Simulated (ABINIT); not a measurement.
# Aluminum (Fm-3m): phonons and their coupling to the electrons, part 3 of 5

Aim: phonons of metallic Aluminum (Fm-3m) and how strongly they couple to the electrons.

ABINIT 10.8.3; DFT PBEsol, scalar-relativistic, plane waves, PseudoDojo norm-conserving pseudopotentials.

So far. Step 3 (Relaxation): The volume changes by -2.5 % in this run and stands -2.5 % from the first cell. Step 4 (Self-consistent run for the response): The cell stands at -0.23 GPa: the relaxation ran with a smoothed and higher cutoff, and the difference is a stress of the finite basis. The relaxed cell has a = 4.015 Å (conventional setting).

### Step 7. Interpolated phonon bands

anaddb transforms the dynamical matrices to force constants and back along the path; points of the mesh come back as solved, but for the sum rule and, in polar crystals, the LO-TO term at Γ; the rest is interpolation.

anaddb.abi

```
ddb_filepath "all_DDB"
output_file "anaddb.abo"
outdata_prefix "anaddb"
ifcflag 1
ngqpt 4 4 4
nqshft 1
q1shft 0.0 0.0 0.0
asr 1
chneut 0
dipdip 0
dipquad 0
quadquad 0
enunit 0
eivec 0
nph1l 62
qph1l 
    0.0 0.0 0.0 1.0
    0.05 0.0 0.05 1.0
    0.1 0.0 0.1 1.0
    0.15 0.0 0.15 1.0
    0.2 0.0 0.2 1.0
    0.25 0.0 0.25 1.0
    0.3 0.0 0.3 1.0
    0.35 0.0 0.35 1.0
    0.4 0.0 0.4 1.0
    0.45 0.0 0.45 1.0
    0.5 0.0 0.5 1.0
    0.5125 0.025 0.5125 1.0
    0.525 0.05 0.525 1.0
    0.5375 0.075 0.5375 1.0
    0.55 0.1 0.55 1.0
    0.5625 0.125 0.5625 1.0
    0.575 0.15 0.575 1.0
    0.5875 0.175 0.5875 1.0
    0.6 0.2 0.6 1.0
    0.6125 0.225 0.6125 1.0
    0.625 0.25 0.625 1.0
    0.375 0.375 0.75 1.0
    0.3375 0.3375 0.675 1.0
    0.3 0.3 0.6 1.0
    0.2625 0.2625 0.525 1.0
    0.225 0.225 0.45 1.0
    0.1875 0.1875 0.375 1.0
    0.15 0.15 0.3 1.0
    0.1125 0.1125 0.225 1.0
    0.075 0.075 0.15 1.0
    0.0375 0.0375 0.075 1.0
    0.0 0.0 0.0 1.0
    0.05 0.05 0.05 1.0
    0.1 0.1 0.1 1.0
    0.15 0.15 0.15 1.0
    0.2 0.2 0.2 1.0
    0.25 0.25 0.25 1.0
    0.3 0.3 0.3 1.0
    0.35 0.35 0.35 1.0
    0.4 0.4 0.4 1.0
    0.45 0.45 0.45 1.0
    0.5 0.5 0.5 1.0
    0.5 0.475 0.525 1.0
    0.5 0.45 0.55 1.0
    0.5 0.425 0.575 1.0
    0.5 0.4 0.6 1.0
    0.5 0.375 0.625 1.0
    0.5 0.35 0.65 1.0
    0.5 0.325 0.675 1.0
    0.5 0.3 0.7 1.0
    0.5 0.275 0.725 1.0
    0.5 0.25 0.75 1.0
    0.5 0.225 0.725 1.0
    0.5 0.2 0.7 1.0
    0.5 0.175 0.675 1.0
    0.5 0.15 0.65 1.0
    0.5 0.125 0.625 1.0
    0.5 0.1 0.6 1.0
    0.5 0.075 0.575 1.0
    0.5 0.05 0.55 1.0
    0.5 0.025 0.525 1.0
    0.5 0.0 0.5 1.0
```

mrgddb.in

```
all_DDB
merged
8
dfpt_gammao_DDB
dfpt_qo_DS1_DDB
dfpt_qo_DS2_DDB
dfpt_qo_DS3_DDB
dfpt_qo_DS4_DDB
dfpt_qo_DS5_DDB
dfpt_qo_DS6_DDB
dfpt_qo_DS7_DDB
```

On the command line:

```bash
mrgddb < mrgddb.in > mrgddb.log
OMP_NUM_THREADS=1 anaddb anaddb.abi > anaddb.log
```

Numbers of over 12 decimals in the logs are rounded to 6 here.

anaddb.abo, the main output file:

```text
[banners, grids, parts of the stress and lines that vanish by symmetry left out]
-outvars_anaddb: echo values of input variables ----------------------

 Flags :
[...]
Phonon wavevector (reduced coordinates) :  0.00000  0.00000  0.00000
 Phonon energies in Hartree :
[...]
Phonon frequencies in cm-1    :
-  0.000000E+00  0.000000E+00  0.000000E+00
[...]
Phonon wavevector (reduced coordinates) :  0.05000  0.00000  0.05000
 Phonon energies in Hartree :
[...]
Phonon frequencies in cm-1    :
-  3.522943E+01  3.522943E+01  5.411556E+01
[...]
Phonon wavevector (reduced coordinates) :  0.10000  0.00000  0.10000
 Phonon energies in Hartree :
[...]
Phonon frequencies in cm-1    :
-  6.782592E+01  6.782592E+01  1.051879E+02
[...]
Phonon wavevector (reduced coordinates) :  0.15000  0.00000  0.15000
 Phonon energies in Hartree :
[...]
Phonon frequencies in cm-1    :
-  9.643093E+01  9.643093E+01  1.514912E+02
[...]
Phonon wavevector (reduced coordinates) :  0.20000  0.00000  0.20000
 Phonon energies in Hartree :
[...]
Phonon frequencies in cm-1    :
-  1.213198E+02  1.213198E+02  1.930352E+02
  Phonon wavevector (reduced coordinates) :  0.25000  0.00000  0.25000
 Phonon energies in Hartree :
[...]
Phonon frequencies in cm-1    :
-  1.435236E+02  1.435236E+02  2.307506E+02
  Phonon wavevector (reduced coordinates) :  0.30000  0.00000  0.30000
 Phonon energies in Hartree :
[...]
Phonon frequencies in cm-1    :
-  1.634747E+02  1.634747E+02  2.650686E+02
  Phonon wavevector (reduced coordinates) :  0.35000  0.00000  0.35000
 Phonon energies in Hartree :
[...]
Phonon frequencies in cm-1    :
-  1.804766E+02  1.804766E+02  2.950681E+02
  Phonon wavevector (reduced coordinates) :  0.40000  0.00000  0.40000
 Phonon energies in Hartree :
[...]
Phonon frequencies in cm-1    :
-  1.933296E+02  1.933296E+02  3.187565E+02
  Phonon wavevector (reduced coordinates) :  0.45000  0.00000  0.45000
 Phonon energies in Hartree :
[...]
Phonon frequencies in cm-1    :
-  2.011935E+02  2.011935E+02  3.339874E+02
  Phonon wavevector (reduced coordinates) :  0.50000  0.00000  0.50000
 Phonon energies in Hartree :
[...]
Phonon frequencies in cm-1    :
-  2.038161E+02  2.038161E+02  3.392418E+02
  Phonon wavevector (reduced coordinates) :  0.51250  0.02500  0.51250
 Phonon energies in Hartree :
[...]
Phonon frequencies in cm-1    :
-  2.036775E+02  2.048497E+02  3.388373E+02
  Phonon wavevector (reduced coordinates) :  0.52500  0.05000  0.52500
 Phonon energies in Hartree :
[...]
Phonon frequencies in cm-1    :
-  2.032641E+02  2.078763E+02  3.376273E+02
  Phonon wavevector (reduced coordinates) :  0.53750  0.07500  0.53750
 Phonon energies in Hartree :
[...]
Phonon frequencies in cm-1    :
-  2.025836E+02  2.126865E+02  3.356220E+02
[...]
Phonon wavevector (reduced coordinates) :  0.50000  0.17500  0.67500
 Phonon energies in Hartree :
[...]
Phonon frequencies in cm-1    :
-  2.190013E+02  2.476880E+02  3.041428E+02
  Phonon wavevector (reduced coordinates) :  0.50000  0.15000  0.65000
 Phonon energies in Hartree :
[...]
Phonon frequencies in cm-1    :
-  2.166705E+02  2.384534E+02  3.125744E+02
  Phonon wavevector (reduced coordinates) :  0.50000  0.12500  0.62500
 Phonon energies in Hartree :
[...]
Phonon frequencies in cm-1    :
-  2.139270E+02  2.295951E+02  3.201956E+02
  Phonon wavevector (reduced coordinates) :  0.50000  0.10000  0.60000
 Phonon energies in Hartree :
[...]
Phonon frequencies in cm-1    :
-  2.110094E+02  2.213970E+02  3.267750E+02
  Phonon wavevector (reduced coordinates) :  0.50000  0.07500  0.57500
 Phonon energies in Hartree :
[...]
Phonon frequencies in cm-1    :
-  2.082218E+02  2.142583E+02  3.321086E+02
  Phonon wavevector (reduced coordinates) :  0.50000  0.05000  0.55000
 Phonon energies in Hartree :
[...]
Phonon frequencies in cm-1    :
-  2.059005E+02  2.086557E+02  3.360336E+02
  Phonon wavevector (reduced coordinates) :  0.50000  0.02500  0.52500
 Phonon energies in Hartree :
[...]
Phonon frequencies in cm-1    :
-  2.043575E+02  2.050585E+02  3.384341E+02
  Phonon wavevector (reduced coordinates) :  0.50000  0.00000  0.50000
 Phonon energies in Hartree :
[...]
Phonon frequencies in cm-1    :
-  2.038161E+02  2.038161E+02  3.392418E+02
-
```

It took 0.67 s on 1 thread of AMD EPYC 7R13 (Zen 3), shared host.

Numbers from this step:

```yaml
lowest_frequency_on_the_path: 0 cm⁻¹
```

Anaddb. The phonon branches at the labelled points (cm⁻¹):

| point | branch 1 | branch 2 | branch 3 |
| --- | --- | --- | --- |
| Γ | 0 | 0 | 0 |
| halfway | 144 | 144 | 231 |
| X | 204 | 204 | 339 |
| halfway | 200 | 226 | 329 |
| U | 192 | 267 | 302 |
| jump to K | 192 | 267 | 302 |
| halfway | 131 | 169 | 250 |
| Γ | 0 | 0 | 0 |
| halfway | 114 | 114 | 233 |
| L | 145 | 145 | 321 |
| halfway | 178 | 223 | 309 |
| W | 222 | 276 | 276 |
| halfway | 214 | 230 | 320 |
| X | 204 | 204 | 339 |

The phonon branches as a text plot (rows in cm⁻¹):

```
    332 |           ****                                      ***
    318 |         **    *                       ******       *
    304 |                **                    *      **    *
    290 |        *         ****               *         *  *
    276 |                  *   *                         **
    261 |       *        **                  *          *  *
    247 |               *   *   *                      *    *
    233 |      *       *                    *                *
    219 |                    **  *                    *  ******
    205 |           ****                             *  *     ***
    191 |    **   **    ****   *           *           *
    177 |        *          *     **                * *
    163 |       *            ** *                  ***
    148 |   *  *               *          *    *****
    134 |                       **           **
    120 |    **                     *       *
    106 |  *                     ***     *
     92 |   *                              *
     78 |                         ***     *
     64 |  *                        **
     49 | *                             **
     35 | *                          *
     21 |                               *
      7 |*                            **
         Γ           X  U|K            Γ         L        W     X
```

All branches are real along the path.

### Step 8. Sums over the zone

Sums over the zone need many more wavevectors than were solved, so the interpolation is sampled on a dense mesh.

anaddb.abi

```
ddb_filepath "all_DDB"
output_file "anaddb.abo"
outdata_prefix "anaddb"
ifcflag 1
ngqpt 4 4 4
nqshft 1
q1shft 0.0 0.0 0.0
asr 1
chneut 0
dipdip 0
dipquad 0
quadquad 0
prtdos 2
ng2qpt 19 19 19
dosdeltae 4.5563e-06
ntemper 11
temperinc 100.0
tempermin 0.0
```

On the command line:

```bash
OMP_NUM_THREADS=1 anaddb anaddb.abi > anaddb.log
```

anaddb.abo, the main output file:

```text
[banners, grids, parts of the stress and lines that vanish by symmetry left out]
-outvars_anaddb: echo values of input variables ----------------------

 Flags :
     ifcflag         1
 Miscellaneous information :
         asr         1
      chneut         0
 Interatomic Force Constants Inputs :
      dipdip         0
     dipquad         0
    quadquad         0
      ifcana         0
      ifcout         0
 Description of grid 1 :
        brav         1
       ngqpt         4         4         4
      nqshft         1
      q1shft
                     0.00000000E+00  0.00000000E+00  0.00000000E+00
 Phonon DOS information :
   dosdeltae  4.55630000E-06
    dossmear  4.55633525E-06
 Description of grid 2 (Fourier interp. or BZ sampling):
      ng2qpt        19        19        19
      ngrids         4
      q2shft         0.00000000E+00  0.00000000E+00  0.00000000E+00

================================================================================

 read the DDB information and perform some checks

  ==== Info on the Cryst% object ====
 Real(R)+Recip(G) space primitive vectors, cartesian coordinates (Bohr,Bohr^-1):
 R(1)=  0.0000000  3.7938089  3.7938089  G(1)= -0.1317937  0.1317937  0.1317937
 R(2)=  3.7938089  0.0000000  3.7938089  G(2)=  0.1317937 -0.1317937  0.1317937
 R(3)=  3.7938089  3.7938089  0.0000000  G(3)=  0.1317937  0.1317937 -0.1317937
 Unit cell volume ucvol=  1.0920848E+02 bohr^3
 Angles (23,13,12)=  6.00000000E+01  6.00000000E+01  6.00000000E+01 degrees
 Time-reversal symmetry is present
 Reduced atomic positions [iatom, xred, symbol]:
    1)    0.0000000  0.0000000  0.0000000  Al

 DDB file with 8 blocks has been read.

================================================================================

 Calculation of the interatomic forces

       Homogeneous q point set in the B.Z.
 Grid q points  :       64
  1)   0.00000000E+00  0.00000000E+00  0.00000000E+00
  2)   2.50000000E-01  0.00000000E+00  0.00000000E+00
  3)   5.00000000E-01  0.00000000E+00  0.00000000E+00
  4)  -2.50000000E-01  0.00000000E+00  0.00000000E+00
  5)   0.00000000E+00  2.50000000E-01  0.00000000E+00
  6)   2.50000000E-01  2.50000000E-01  0.00000000E+00
  7)   5.00000000E-01  2.50000000E-01  0.00000000E+00
  8)  -2.50000000E-01  2.50000000E-01  0.00000000E+00
  9)   0.00000000E+00  5.00000000E-01  0.00000000E+00
 10)   2.50000000E-01  5.00000000E-01  0.00000000E+00
 11)   5.00000000E-01  5.00000000E-01  0.00000000E+00
 12)  -2.50000000E-01  5.00000000E-01  0.00000000E+00
 13)   0.00000000E+00 -2.50000000E-01  0.00000000E+00
 14)   2.50000000E-01 -2.50000000E-01  0.00000000E+00
[...]
58)   2.50000000E-01  5.00000000E-01 -2.50000000E-01
 59)   5.00000000E-01  5.00000000E-01 -2.50000000E-01
 60)  -2.50000000E-01  5.00000000E-01 -2.50000000E-01
 61)   0.00000000E+00 -2.50000000E-01 -2.50000000E-01
 62)   2.50000000E-01 -2.50000000E-01 -2.50000000E-01
 63)   5.00000000E-01 -2.50000000E-01 -2.50000000E-01
 64)  -2.50000000E-01 -2.50000000E-01 -2.50000000E-01

 The interatomic forces have been obtained

================================================================================

 Calculation of phonon density of states

 Average speed of sound partial sums:     0.2089915863E-02 (at units)
-                                   =           4.5721 [km/s]

 Debye frequency from partial sums:     0.1704225326E-02 (Ha)
-                                 =     0.1121326397E+02 (THz)
-Debye temperature from partial sums:     0.5381517945E+03 (K)

 Average speed of sound:     0.2293417875E-02 (at units)
-                      =           5.0173 [km/s]

 Debye frequency from DOS:     0.1870171375E-02 (Ha)
-                        =     0.1230513653E+02 (THz)
-Debye temperature from DOS:     0.5905534124E+03 (K)

-
```

Elapsed: 0.8 s, on 1 thread.

Read from the output:

* share of modes beyond 3i cm⁻¹ on the dense interpolated mesh: 0
* zero-point energy per atom: 40.01 meV
* heat capacity at 300 K: 22.71 J/(mol atoms K)
* vibrational entropy at 300 K: 26.55 J/(mol atoms K)

Tetrahedra. The phonon density of states by wavenumber; read off at these points:

wavenumber (cm⁻¹), phonon density of states (1/cm⁻¹/cell) and a bar:
```
      0.0     0.0000 
     10.0     0.0000 
     20.0     0.0000 
     30.0     0.0001 
     40.0     0.0003 
     50.0     0.0005 #
     60.0     0.0008 #
     70.0     0.0011 #
     80.0     0.0017 ##
     90.0     0.0022 ##
    100.0     0.0030 ###
    110.0     0.0039 ####
    120.0     0.0052 ######
    130.0     0.0068 ########
    140.0     0.0097 ###########
    150.0     0.0165 ###################
    160.0     0.0178 ####################
    170.0     0.0188 #####################
    180.0     0.0200 #######################
    190.0     0.0208 ########################
    200.0     0.0209 ########################
    202.0     0.0214 ########################
    210.0     0.0154 #################
    220.0     0.0106 ############
    230.0     0.0101 ###########
    240.0     0.0101 ###########
    250.0     0.0100 ###########
    260.0     0.0098 ###########
    270.0     0.0081 #########
    280.0     0.0061 #######
    290.0     0.0168 ###################
    300.0     0.0259 #############################
    304.0     0.0264 ##############################
    310.0     0.0165 ###################
    320.0     0.0058 #######
    330.0     0.0019 ##
    340.0     0.0000
```

Harmonic thermodynamic functions per atom, summed over the density of states scaled to three modes an atom; melting is ignored. Thermodynamic functions:

| T (K) | F_vib (meV/atom) | S (J/mol-atom/K) | C_V (J/mol-atom/K) |
| --- | --- | --- | --- |
| 0 | 40.01 | 0 | 0 |
| 50 | 39.89 | 1.047 | 3.342 |
| 100 | 38.13 | 6.209 | 12.25 |
| 200 | 25.49 | 17.78 | 20.32 |
| 300 | 2.29 | 26.55 | 22.71 |
| 400 | -28.83 | 33.23 | 23.64 |
| 500 | -66.13 | 38.56 | 24.1 |
| 600 | -108.5 | 42.98 | 24.35 |
| 700 | -155 | 46.75 | 24.51 |
| 800 | -205.2 | 50.03 | 24.61 |
| 900 | -258.6 | 52.93 | 24.68 |
| 1000 | -314.8 | 55.53 | 24.73 |

At 300 K the heat capacity has reached 91 % of the Dulong-Petit value.

### Step 9. Levels on a dense mesh

The coupling is a sum over pairs of states at the Fermi level and needs a much denser mesh than the density does.

nscf.abi

```
# bands on a dense mesh
iscf -2
getden_filepath "gso_DEN"
tolwfr 1.0d-16
nbdbuf 2
prtwf 1

# basis, mesh and filling
ecut 16.0
ngkpt 24 24 24
nshiftk 1
shiftk 0.0 0.0 0.0
istwfk *1
occopt 7
tsmear 0.01
nband 6
nstep 100
diemac 1000000.0
prtebands 0
prtgsr 0

# cell and atoms
acell 5.365256007 5.365256007 5.365256007
rprim 
    0.0 0.7071067812 0.7071067812
    0.7071067812 0.0 0.7071067812
    0.7071067812 0.7071067812 0.0
ntypat 1
znucl 13
natom 1
typat 1
xred 
    0.0 0.0 0.0
pp_dirpath "./pseudo"
pseudos "Al.upf"
```

On the command line:

```bash
OMP_NUM_THREADS=1 mpirun -n 2 abinit nscf.abi > nscf.log
```

nscf.abo, the main output file:

```text
[banners, grids, parts of the stress and lines that vanish by symmetry left out]
- input  file    -> nscf.abi
- output file    -> nscf.abo
- root for input  files -> nscfi
[...]
Symmetries : space group Fm -3 m (#225); Bravais cF (face-center cubic)
[...]
mpw =         347          nfft =        8000          nkpt =         413
[...]
== DATASET  1 ==================================================================
[...]
cutoff_energies: {ecut:  16.0, pawecutdg:  -1.0, }
[...]
-outvars: echo values of variables after computation
            acell      5.3652560070E+00  5.3652560070E+00  5.3652560070E+00 Bohr
================================================================================
```

It took 7.8 s on 2 MPI ranks; 15 s of CPU time.

(Continued in part 4 of 5.)

[Host names and launcher messages were left out of these logs when they were recorded.]

[Logs are printed without paths, hosts, clocks, repeated set-up lines and the standing remarks that a program may print on its own settings, such as how far it seeks lower states.]

[Hosts, paths, dates, database ids (printed as entryN), source tags and the programs' standing remarks are cut or masked in the printed files.]
